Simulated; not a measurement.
## Magnetic state of CrSBr from several starts

Does CrSBr prefer parallel or opposed moments?

Calculated with an electronic-structure code; PBE with U = 3.5 eV on Cr d; plane-wave spin-polarised DFT, collinear, default PAW files, self-consistent single point.

**Measured values to reproduce.**

For CrSBr, orthorhombic FeOCl-type (ground CVT-grown single crystals, 1.8 K), “Dynamic Magnetic Crossover at the Origin of the Hidden-Order in van der Waals Antiferromagnet CrSBr” (2022, arxiv:2203.11785) gives, by neutron powder diffraction, Rietveld: moment (ordered moment per Cr) 3.09 ± 0.01 μB.

**1. The starting structure**

Symmetry: Pmmn, No. 59, orthorhombic system. The conventional cell has a = 3.540 Å, b = 4.755 Å, c = 8.394 Å, α = 90.00°, β = 90.00°, γ = 90.00°. Nearest to Cr lie 4 S at 2.39 to 2.42 Å and 2 Br at 2.51 Å. Nearest to S lie 4 Cr at 2.39 to 2.42 Å. Br has 2 Cr at 2.51 Å nearest. Farther neighbours and most contacts between anions are not listed.

**2. Start 1: ferro ++**

The first start has every moment pointing the same way.

input.yaml

```yaml
crystal:
  lattice:
    - [3.54045614, 0.0, 0.0]
    - [0.0, 4.75547185, 0.0]
    - [0.0, 0.0, 8.39404235]
  atoms:
    - { symbol: Cr, position: [0.5, 0.0, 0.8787434], spin: 3.0 }
    - { symbol: Cr, position: [0.0, 0.5, 0.1212566], spin: 3.0 }
    - { symbol: S, position: [0.5, 0.5, 0.92950143] }
    - { symbol: S, position: [0.0, 0.0, 0.07049857] }
    - { symbol: Br, position: [0.0, 0.0, 0.66595786] }
    - { symbol: Br, position: [0.5, 0.5, 0.33404214] }
magnetization:
  spin_polarized: true
kpoints:
  mp_grid: { grid: [8, 6, 4] }
hamiltonian:
  xc: pbe
  hubbard: { sites: [{ species: Cr, l: d, u_eff: 3.5 }] }
scf:
  occupations: { method: fermi_dirac, width: 0.1 }
checkpoint:
  write: ground.run
  compress: false
  write_wavefunctions: false
  write_every: 100000
```

On the command line:

```sh
> dft run input.yaml --threads 4 --pin off --max-ram 8192MiB --backend cpu --events-out ev --progress --plain --runs-dir out
```

Numbers of over 12 decimals in the logs are rounded to 6 here.

The log of the run:

```text
Cr: projections on atomic orbitals take those of the free atom [Ne] 3s2 3p6 3d5 4s1, of charge +0.00 (hamiltonian.pseudopotentials.projection_atoms); the dataset's partial waves leave at most 7.0e-7 of an orbital's norm unspanned inside its sphere
S: projections on atomic orbitals take those of the free atom [Ne] 3s2 3p4, of charge +0.00 (hamiltonian.pseudopotentials.projection_atoms); the dataset's partial waves leave at most 1.6e-7 of an orbital's norm unspanned inside its sphere
Br: projections on atomic orbitals take those of the free atom [Ar 3d10] 4s2 4p5, of charge +0.00 (hamiltonian.pseudopotentials.projection_atoms); the dataset's partial waves leave at most 2.8e-6 of an orbital's norm unspanned inside its sphere
Engine: dft, aarch64-unknown-linux-gnu
Pseudopotentials: kind: paw
Pseudopotential: Cr, paw, valence charge 14, recommended cutoff 420 eV (normal), Cr.paw
Pseudopotential: S, paw, valence charge 6, recommended cutoff 420 eV (normal), S.paw
Pseudopotential: Br, paw, valence charge 7, recommended cutoff 420 eV (normal), Br.paw
Functional definition: PBE
  parameter kappa = 0.804
  parameter beta = 0.066725
  exchange = pbe_x(kappa = kappa, mu = beta*pi^2/3)
  correlation = pbe_c(beta = beta)
Crystal: 6 atoms, lattice volume = 141.327 Å³
Basis set: ecut = 420 eV, 2721 PW (Γ)
Bands: 36, of which v1, the nominal top of the filled ones, is band 27 counted from 1 (26 counted from 0)
Symmetry: 8 space group operations
Space group: Pmmn (ITA 59), of the structure as read, at distance tolerance 5.2e-5 Å
Magnetic group: BNS 59.405 (UNI 503), of the structure as read, at distance tolerance 5.2e-5 Å
k-points: 60 of 192
Non-local potential: Cr, projectors of the file, l = 0: 3, l = 1: 2, l = 2: 3, l = 3: 1
Non-local potential: S, projectors of the file, l = 0: 2, l = 1: 2, l = 2: 2
Non-local potential: Br, projectors of the file, l = 0: 2, l = 1: 2, l = 2: 2
PAW form: soft (Blöchl's): semilocal exchange-correlation on the pseudo side does not see the compensation charge
PAW one-centre angular grid: Cr, 590 points (default); XC on 64 Gauss nodes
PAW one-centre angular grid: S, 110 points (default); XC on 64 Gauss nodes
PAW one-centre angular grid: Br, 110 points (default); XC on 64 Gauss nodes
Initial density: superposition of atomic densities (chi_scale 0.1, normalization cell, long waves kept (reshape's long-wave potential 0.92 eV rms))
Starting moments: Σ|m| = 6 μB on 2 of 6 sites
Initial wavefunctions: pseudopotential atomic-orbital guess
Functional: x = pbe(κ = 0.804, μ = 0.219515), c = pbe(β = 0.066725)
SCF iter   1: F=—  HF=-14132.194611 eV  |F-HF|=—  |Δ(HF+E_count)|=         —  Δρ=7.21e-2 (↑7.21e-2 ↓3.71e-2)  dr2=7.90e1  dr2_m=8.51e-1  M=6.084 μB ∫|m|=8.713 μB  β_m=1.00  ethr=3.10e-3  ⟨swp⟩=9.2  Hψ=21412  notcnv=0
preconditioner: auto → Kerker (q_TF=auto, 2.324 Å⁻¹)  [metal: Δε(μ)=0.057 eV  Ē_g=8.195 eV  σ=0.100 eV  W_gap=0.14  n_scr=30 (ndim 8)  ℏωp=19.3 eV  f_vac=0.092  D(μ)=2.85/eV (n_scr^D=12)]
spin=Collinear: Kerker preconditioning applied to the charge; magnetization (m = ρ↑ − ρ↓) channel mixes plain (no charge-response kernel on spin).
SCF iter   2: F=—  HF=-14128.490684 eV  |F-HF|=—  |Δ(HF+E_count)|=    3.70e0  Δρ=3.06e-2 (↑3.06e-2 ↓2.33e-2)  dr2=1.85e1  dr2_m=1.58e-1  M=6.000 μB ∫|m|=8.334 μB  β_m=0.30  ethr=3.10e-3  ⟨swp⟩=3.4  Hψ=10207  notcnv=0  defer=59
SCF iter   3: F=—  HF=-14127.270717 eV  |F-HF|=—  |Δ(HF+E_count)|=    1.22e0  Δρ=1.58e-2 (↑1.51e-2 ↓1.58e-2)  dr2=9.33e0  dr2_m=7.71e-2  M=6.000 μB ∫|m|=8.346 μB  β_m=1.00  ethr=3.10e-3  ⟨swp⟩=3.3  Hψ=8883  notcnv=0  defer=120
SCF iter   4: F=—  HF=-14126.504671 eV  |F-HF|=—  |Δ(HF+E_count)|=   7.66e-1  Δρ=1.34e-2 (↑1.34e-2 ↓8.24e-3)  dr2=1.97e0  dr2_m=3.95e-2  M=6.003 μB ∫|m|=8.270 μB  β_m=1.00  ethr=3.10e-3  ⟨swp⟩=3.0  Hψ=7675  notcnv=0  defer=120
SCF iter   5: F=—  HF=-14126.395392 eV  |F-HF|=—  |Δ(HF+E_count)|=   1.09e-1  Δρ=2.27e-2 (↑2.27e-2 ↓7.05e-3)  dr2=1.21e0  dr2_m=1.05e-1  M=6.000 μB ∫|m|=7.807 μB  β_m=0.30  ethr=3.10e-3  ⟨swp⟩=3.9  Hψ=9098  notcnv=0  defer=122
SCF iter   6: F=—  HF=-14126.313592 eV  |F-HF|=—  |Δ(HF+E_count)|=   8.18e-2  Δρ=6.99e-3 (↑6.99e-3 ↓4.84e-3)  dr2=2.05e-1  dr2_m=1.18e-2  M=6.001 μB ∫|m|=7.930 μB  β_m=1.00  ethr=2.24e-3  ⟨swp⟩=2.9  Hψ=7532  notcnv=0  defer=122
SCF iter   7: F=—  HF=-14126.430832 eV  |F-HF|=—  |Δ(HF+E_count)|=   1.17e-1  Δρ=5.93e-3 (↑5.93e-3 ↓2.73e-3)  dr2=1.95e-1  dr2_m=4.73e-3  M=6.002 μB ∫|m|=7.982 μB  β_m=1.00  ethr=3.79e-4  ⟨swp⟩=3.0  Hψ=8041  notcnv=0  defer=122
SCF iter   8: F=—  HF=-14126.446021 eV  |F-HF|=—  |Δ(HF+E_count)|=   1.52e-2  Δρ=2.14e-3 (↑1.93e-3 ↓2.14e-3)  dr2=3.45e-2  dr2_m=2.05e-3  M=6.001 μB ∫|m|=7.870 μB  β_m=0.30  ethr=3.62e-4  ⟨swp⟩=2.0  Hψ=5633  notcnv=0  defer=120
SCF iter   9: F=—  HF=-14126.477809 eV  |F-HF|=—  |Δ(HF+E_count)|=   3.18e-2  Δρ=1.83e-3 (↑1.83e-3 ↓1.48e-3)  dr2=6.19e-3  dr2_m=2.86e-3  M=6.001 μB ∫|m|=7.818 μB  β_m=0.30  ethr=6.38e-5  ⟨swp⟩=2.0  Hψ=6382  notcnv=0  defer=120
SCF iter  10: F=—  HF=-14126.494233 eV  |F-HF|=—  |Δ(HF+E_count)|=   1.64e-2  Δρ=2.90e-3 (↑2.90e-3 ↓9.21e-4)  dr2=9.57e-3  dr2_m=4.33e-3  M=6.001 μB ∫|m|=7.763 μB  β_m=0.30  ethr=1.15e-5  ⟨swp⟩=2.2  Hψ=6064  notcnv=0  defer=120
[...]
SCF iter  13: F=—  HF=-14126.514913 eV  |F-HF|=—  |Δ(HF+E_count)|=   3.99e-3  Δρ=1.43e-3 (↑1.43e-3 ↓9.81e-4)  dr2=4.14e-4  dr2_m=1.87e-3  M=6.001 μB ∫|m|=7.683 μB  β_m=0.30  ethr=1.29e-6  ⟨swp⟩=2.0  Hψ=6638  notcnv=0  defer=120
SCF iter  14: F=—  HF=-14126.517666 eV  |F-HF|=—  |Δ(HF+E_count)|=   2.75e-3  Δρ=1.04e-3 (↑1.04e-3 ↓1.00e-3)  dr2=1.57e-5  dr2_m=1.34e-3  M=6.001 μB ∫|m|=7.664 μB  β_m=0.30  ethr=7.66e-7  ⟨swp⟩=2.1  Hψ=6635  notcnv=0  defer=120
SCF iter  15: F=—  HF=-14126.519557 eV  |F-HF|=—  |Δ(HF+E_count)|=   1.89e-3  Δρ=9.14e-4 (↑9.02e-4 ↓9.14e-4)  dr2=3.35e-6  dr2_m=1.07e-3  M=6.001 μB ∫|m|=7.645 μB  β_m=0.30  ethr=2.91e-8  ⟨swp⟩=3.0  Hψ=8217  notcnv=0  defer=120
Mixer restart at iter 15: flushing history
spin-set hold released at iteration 15 (site moments' squared step at or under half its running peak, from the soft ceiling on): the magnetisation degrees of freedom join the quasi-Newton model from the next iteration; the mixer history was flushed
SCF iter  16: F=—  HF=-14126.520912 eV  |F-HF|=—  |Δ(HF+E_count)|=   1.35e-3  Δρ=1.00e-3 (↑1.00e-3 ↓7.43e-4)  dr2=1.20e-4  dr2_m=9.83e-4  M=6.001 μB ∫|m|=7.626 μB  β_m=0.65  ethr=6.19e-9  ⟨swp⟩=3.1  Hψ=8848  notcnv=0  defer=120
SCF iter  17: F=—  HF=-14126.523471 eV  |F-HF|=—  |Δ(HF+E_count)|=   2.56e-3  Δρ=5.30e-4 (↑4.63e-4 ↓5.30e-4)  dr2=3.12e-5  dr2_m=3.02e-4  M=6.001 μB ∫|m|=7.580 μB  β_m=0.76  ethr=6.19e-9  ⟨swp⟩=4.3  Hψ=12540  notcnv=0  defer=120
SCF iter  18: F=—  HF=-14126.524456 eV  |F-HF|=—  |Δ(HF+E_count)|=   9.85e-4  Δρ=1.74e-4 (↑1.74e-4 ↓1.01e-4)  dr2=1.96e-5  dr2_m=2.27e-5  M=6.001 μB ∫|m|=7.525 μB  β_m=0.86  ethr=6.19e-9  ⟨swp⟩=3.8  Hψ=10679  notcnv=0  defer=120
SCF iter  19: F=—  HF=-14126.524482 eV  |F-HF|=—  |Δ(HF+E_count)|=   2.55e-5  Δρ=6.54e-5 (↑6.54e-5 ↓4.49e-5)  dr2=1.79e-5  dr2_m=3.60e-7  M=6.001 μB ∫|m|=7.518 μB  β_m=0.93  ethr=6.19e-9  ⟨swp⟩=2.9  Hψ=8777  notcnv=0  defer=120
SCF iter  20: F=—  HF=-14126.524480 eV  |F-HF|=—  |Δ(HF+E_count)|=   1.69e-6  Δρ=9.98e-6 (↑9.98e-6 ↓8.39e-6)  dr2=4.43e-7  dr2_m=2.35e-8  M=6.001 μB ∫|m|=7.516 μB  β_m=0.97  ethr=6.19e-9  ⟨swp⟩=2.2  Hψ=7357  notcnv=0  defer=120
SCF iter  21: F=-14126.524480 eV  HF=-14126.524480 eV  |F-HF|=2.40e-8  |Δ(HF+E_count)|=   1.11e-7  Δρ=3.49e-6 (↑3.49e-6 ↓1.95e-6)  dr2=6.13e-8  dr2_m=4.88e-9  M=6.001 μB ∫|m|=7.516 μB  ethr=1.85e-10  ⟨swp⟩=1.6  Hψ=11731  notcnv=0
SCF 1 converged in 21 iterations: F = -14126.524480 eV  dr2 = 6.13e-8
  greatest PAW one-centre occupation: 1.000 electrons in one spin orbital (limit 2), on the Cr atom at site 1 (counted from 0), in its partial waves of l = 0
SCF converged after 21 iterations
Magnetization: 6.0006 μB (30.0003 up, 23.9997 down)
Absolute magnetization: 7.5126 μB (∫|ρ↑−ρ↓|, with the PAW one-centre terms)
Spin contamination: 0.3190 ħ² per cell (⟨S²⟩ above its minimum at these occupations)
Per-site moments (μB) at R_I (Å): [(2.942493, 0.986946), (2.942493, 0.986946), (-0.220930, 0.986946), (-0.220930, 0.986946), (-0.067233, 1.037335), (-0.067233, 1.037335)]
Free energy (F): -14126.524480 eV
Harris-Foulkes:  -14126.524480 eV  (|F-HF|=2.40e-8)
Internal energy: -14126.519372 eV  (E = F + TS)
E sigma→0 (E₀):  -14126.521926 eV
Entropy (-TS):   -0.005108 eV (-0.851 meV/atom)
Fermi energy:    5.390641 eV
--- Per-component energies (eV) ---
  E_band       = -700.459685
  E_kinetic    = 1162.791134
  E_local      = -6824.730628  (includes V_loc(G=0)·N_el)
  E_nonlocal   = 361.200877
  E_hartree    = 2930.090517
  E_xc         = -1000.312082
  E_vxc        = -735.138667  (∫ρ·V_xc dr)
  E_hubbard    = 3.794729  (on-site DFT+U / exact-exchange correction)
  E_vhub       = -8.717439  (the Hubbard potential's part of the band-sum identity)
  E_paw        = -8088.104121  (= ΣΔE_a)
  E_vpaw       = -516.061098  (= ΣTr[D̂ρ^β])
  E_aug_tail   = 0.000752  (compensation charges beyond the density's cutoff)
  E_ewald      = -2671.250551
  E_smearing   = -0.005108  (= −TS)
  E_closure    = -0.000000  (closes the sum)
  Σ components = -14126.524480   (vs F -14126.524480, Δ=0.00e0)
Occupation matrices written to <dir>
```

It took 16 s on 4 threads of Arm Neoverse V2, shared host; peak memory 0.84 GiB.

Site moment by atom:

| atom | site moment (μB) |
| --- | --- |
| Cr1 | 2.94 |
| Cr2 | 2.94 |
| S3 | -0.22 |
| S4 | -0.22 |
| Br5 | -0.07 |
| Br6 | -0.07 |

The run ends ferromagnetic, with moments up to 2.94 μB.

**3. Run 2 (antiferro +−)**

Now an order with opposed moments, at the same cutoff and smearing.

The shells start from the occupation matrices of the lowest run so far, in the hope that the orders share one orbital state.

input.yaml

```yaml
crystal:
  lattice:
    - [3.54045614, 0.0, 0.0]
    - [0.0, 4.75547185, 0.0]
    - [0.0, 0.0, 8.39404235]
  atoms:
    - { symbol: Cr, position: [0.5, 0.0, 0.8787434], spin: 3.0 }
    - { symbol: Cr, position: [0.0, 0.5, 0.1212566], spin: -3.0 }
    - { symbol: S, position: [0.5, 0.5, 0.92950143] }
    - { symbol: S, position: [0.0, 0.0, 0.07049857] }
    - { symbol: Br, position: [0.0, 0.0, 0.66595786] }
    - { symbol: Br, position: [0.5, 0.5, 0.33404214] }
magnetization:
  spin_polarized: true
kpoints:
  mp_grid: { grid: [8, 6, 4] }
hamiltonian:
  xc: pbe
  hubbard:
    occupation_matrices:
      a0_more:
        matrix:
          - [0.8624, 0.0, 0.0, -0.2133, 0.0]
          - [0.0, 0.5312, 0.0, 0.0, 0.0]
          - [0.0, 0.0, 0.9813, 0.0, 0.0]
          - [-0.2133, 0.0, 0.0, 0.6224, 0.0]
          - [0.0, 0.0, 0.0, 0.0, 0.9875]
      a0_less:
        matrix:
          - [0.102, 0.0, 0.0, 0.0764, 0.0]
          - [0.0, 0.2507, 0.0, 0.0, 0.0]
          - [0.0, 0.0, 0.0604, 0.0, 0.0]
          - [0.0764, 0.0, 0.0, 0.2002, 0.0]
          - [0.0, 0.0, 0.0, 0.0, 0.0609]
      a1_more:
        matrix:
          - [0.8624, 0.0, 0.0, -0.2133, 0.0]
          - [0.0, 0.5312, 0.0, 0.0, 0.0]
          - [0.0, 0.0, 0.9813, 0.0, 0.0]
          - [-0.2133, 0.0, 0.0, 0.6224, 0.0]
          - [0.0, 0.0, 0.0, 0.0, 0.9875]
      a1_less:
        matrix:
          - [0.102, 0.0, 0.0, 0.0764, 0.0]
          - [0.0, 0.2507, 0.0, 0.0, 0.0]
          - [0.0, 0.0, 0.0604, 0.0, 0.0]
          - [0.0764, 0.0, 0.0, 0.2002, 0.0]
          - [0.0, 0.0, 0.0, 0.0, 0.0609]
    sites:
      - { site: 0, l: d, u_eff: 3.5, starting_ns: [{ spin: up, occupation_matrix: a0_more }, { spin: down, occupation_matrix: a0_less }] }
      - { site: 1, l: d, u_eff: 3.5, starting_ns: [{ spin: up, occupation_matrix: a1_less }, { spin: down, occupation_matrix: a1_more }] }
scf:
  occupations: { method: fermi_dirac, width: 0.1 }
  lower_state_search: "off"
checkpoint:
  write: ground.run
  compress: false
  write_wavefunctions: false
  write_every: 100000
```

The log of the run:

```text
[...]
Crystal: 6 atoms, lattice volume = 141.327 Å³
Basis set: ecut = 420 eV, 2721 PW (Γ)
Bands: 36, of which v1, the nominal top of the filled ones, is band 27 counted from 1 (26 counted from 0)
Symmetry: 4 space group operations
[...]
k-points: 60 of 192 (time reversal used)
[...]
Starting moments: Σ|m| = 6 μB on 2 of 6 sites
Starting magnetic order: antiferromagnet; an inversion exchanges its spin sublattices: spin-degenerate at every k-point
[...]
SCF iter   1: F=—  HF=-14131.855777 eV  |F-HF|=—  |Δ(HF+E_count)|=         —  Δρ=4.82e-2 (↑4.82e-2 ↓4.82e-2)  dr2=6.02e1  dr2_m=6.16e-1  M=-0.000 μB ∫|m|=8.196 μB  β_m=1.00  ethr=3.10e-3  ⟨swp⟩=9.4  Hψ=22365  notcnv=0
[...]
SCF iter  14: F=—  HF=-14126.401082 eV  |F-HF|=—  |Δ(HF+E_count)|=   4.70e-4  Δρ=4.83e-4 (↑4.83e-4 ↓4.83e-4)  dr2=1.35e-5  dr2_m=3.00e-4  M=0.000 μB ∫|m|=7.207 μB  β_m=0.30  ethr=7.78e-8  ⟨swp⟩=2.5  Hψ=7042  notcnv=0  defer=240
[...]
spin-set hold released at iteration 14 (site moments contracting): the magnetisation degrees of freedom join the quasi-Newton model from the next iteration; the mixer history was flushed
SCF iter  15: F=—  HF=-14126.401407 eV  |F-HF|=—  |Δ(HF+E_count)|=   3.26e-4  Δρ=4.31e-4 (↑4.31e-4 ↓4.31e-4)  dr2=1.63e-5  dr2_m=2.38e-4  M=-0.000 μB ∫|m|=7.199 μB  β_m=0.40  ethr=2.49e-8  ⟨swp⟩=2.0  Hψ=6738  notcnv=0  defer=240
[...]
SCF iter  20: F=-14126.402178 eV  HF=-14126.402178 eV  |F-HF|=3.20e-8  |Δ(HF+E_count)|=   1.64e-7  Δρ=1.94e-6 (↑1.94e-6 ↓1.94e-6)  dr2=6.71e-8  dr2_m=1.58e-9  M=0.000 μB ∫|m|=7.154 μB  ethr=1.85e-10  ⟨swp⟩=2.0  Hψ=12220  notcnv=0
SCF 1 converged in 20 iterations: F = -14126.402178 eV  dr2 = 6.71e-8
[...]
SCF converged after 20 iterations
Magnetization: 0.0000 μB (27.0000 up, 27.0000 down)
Absolute magnetization: 7.1496 μB (∫|ρ↑−ρ↓|, with the PAW one-centre terms)
[...]
Per-site moments (μB) at R_I (Å): [(2.886796, 0.986946), (-2.886796, 0.986946), (0.035108, 0.986946), (-0.035108, 0.986946), (-0.054459, 1.037335), (0.054459, 1.037335)]
Free energy (F): -14126.402178 eV
[...]
Internal energy: -14126.397991 eV  (E = F + TS)
E sigma→0 (E₀):  -14126.400084 eV
Entropy (-TS):   -0.004187 eV (-0.698 meV/atom)
Fermi energy:    5.382221 eV
[...]
--- Specified on-site occupations, and those of the state reported ---
  electrons in the specified blocks: 9.3180 specified, 9.3046 found
  site 1 (l=d) ↓: largest change of an orbital's occupation 0.0368; electrons 3.9848 specified, 3.9540 found; spectral distance 0.0340
  site 0 (l=d) ↑: largest change of an orbital's occupation 0.0368; electrons 3.9848 specified, 3.9540 found; spectral distance 0.0340
[...]
Occupation matrices written to <dir>
```

Run time: 23 s. Hardware: 4 threads; peak memory 0.81 GiB.

Site moment by atom:

| atom | site moment (μB) |
| --- | --- |
| Cr1 | 2.89 |
| Cr2 | -2.89 |
| S3 | 0.04 |
| S4 | -0.04 |
| Br5 | -0.05 |
| Br6 | 0.05 |

The run ends antiferromagnetic, with moments up to 2.89 μB, 20.4 meV an atom above the first run in free energy.

**4. Run 3 (antiferro q=(1/2,1/2,0) +−+−)**

Wavevectors q are in fractions of the reciprocal vectors of the first cell as typed.

To compare like with like, the orbital state of the lowest run so far is carried over.

The cell is doubled to 12 atoms to hold this order.

Edit input.yaml of step 3 so:

```diff
@@ -2,11 +2,17 @@
   lattice:
-    - [3.54045614, 0.0, 0.0]
-    - [0.0, 4.75547185, 0.0]
+    - [7.08091228, 0.0, 0.0]
+    - [3.54045614, 4.75547185, 0.0]
     - [0.0, 0.0, 8.39404235]
   atoms:
-    - { symbol: Cr, position: [0.5, 0.0, 0.8787434], spin: 3.0 }
-    - { symbol: Cr, position: [0.0, 0.5, 0.1212566], spin: -3.0 }
+    - { symbol: Cr, position: [0.25, 0.0, 0.8787434], spin: 3.0 }
+    - { symbol: Cr, position: [0.75, 0.0, 0.8787434], spin: -3.0 }
+    - { symbol: Cr, position: [0.75, 0.5, 0.1212566], spin: 3.0 }
+    - { symbol: Cr, position: [0.25, 0.5, 0.1212566], spin: -3.0 }
+    - { symbol: S, position: [0.0, 0.5, 0.92950143] }
     - { symbol: S, position: [0.5, 0.5, 0.92950143] }
     - { symbol: S, position: [0.0, 0.0, 0.07049857] }
+    - { symbol: S, position: [0.5, 0.0, 0.07049857] }
     - { symbol: Br, position: [0.0, 0.0, 0.66595786] }
+    - { symbol: Br, position: [0.5, 0.0, 0.66595786] }
+    - { symbol: Br, position: [0.0, 0.5, 0.33404214] }
     - { symbol: Br, position: [0.5, 0.5, 0.33404214] }
@@ -15,3 +21,3 @@
 kpoints:
-  mp_grid: { grid: [8, 6, 4] }
+  mp_grid: { grid: [5, 6, 3] }
 hamiltonian:
@@ -50,3 +56,5 @@
       - { site: 0, l: d, u_eff: 3.5, starting_ns: [{ spin: up, occupation_matrix: a0_more }, { spin: down, occupation_matrix: a0_less }] }
-      - { site: 1, l: d, u_eff: 3.5, starting_ns: [{ spin: up, occupation_matrix: a1_less }, { spin: down, occupation_matrix: a1_more }] }
+      - { site: 1, l: d, u_eff: 3.5, starting_ns: [{ spin: up, occupation_matrix: a0_less }, { spin: down, occupation_matrix: a0_more }] }
+      - { site: 2, l: d, u_eff: 3.5, starting_ns: [{ spin: up, occupation_matrix: a1_more }, { spin: down, occupation_matrix: a1_less }] }
+      - { site: 3, l: d, u_eff: 3.5, starting_ns: [{ spin: up, occupation_matrix: a1_less }, { spin: down, occupation_matrix: a1_more }] }
 scf:
```

The log of the run:

```text
[...]
Crystal: 12 atoms, lattice volume = 282.653 Å³
Basis set: ecut = 420 eV, 5493 PW (Γ)
Bands: 72, of which v1, the nominal top of the filled ones, is band 54 counted from 1 (53 counted from 0)
Symmetry: 4 space group operations
[...]
k-points: 32 of 90
[...]
Starting moments: Σ|m| = 12 μB on 4 of 12 sites
[...]
Free energy (F): -28252.778360 eV
[...]
Internal energy: -28252.777617 eV  (E = F + TS)
E sigma→0 (E₀):  -28252.777988 eV
Entropy (-TS):   -0.000742 eV (-0.062 meV/atom)
Fermi energy:    5.614368 eV
[...]
--- Specified on-site occupations, and those of the state reported ---
  electrons in the specified blocks: 18.6360 specified, 18.6005 found
[...]
Occupation matrices written to <dir>
[key lines of the parts left out:]
SCF converged after 17 iterations
Magnetization: 0.0000 μB (54.0000 up, 54.0000 down)
```

Wall time 17 s (4 threads); peak memory 1.6 GiB.

Site moment by atom:

| atom | site moment (μB) |
| --- | --- |
| Cr1 | 2.89 |
| Cr2 | -2.89 |
| Cr3 | 2.89 |
| Cr4 | -2.89 |
| S5 | 0.00 |
| S6 | 0.00 |
| S7 | 0.00 |
| S8 | 0.00 |
| Br9 | 0.00 |
| Br10 | 0.00 |
| Br11 | 0.00 |
| Br12 | 0.00 |

The run ends antiferromagnetic, with moments up to 2.89 μB, 22.6 meV an atom above the first run in free energy.

(Part 1 of 2 ends here.)

[Logs and program files are shortened in this print: banners, set-up blocks, solver, clock and traceback lines can be left out without a mark of their own.]

[Logs are printed without paths, hosts, clocks, repeated set-up lines and the standing remarks that a program may print on its own settings, such as how far it seeks lower states.]

[Hosts, paths, dates, database ids (printed as entryN), source tags and the programs' standing remarks are cut or masked in the printed files.]

[Where a cell is said to come from a database of computed structures, the database is the Materials Project.]
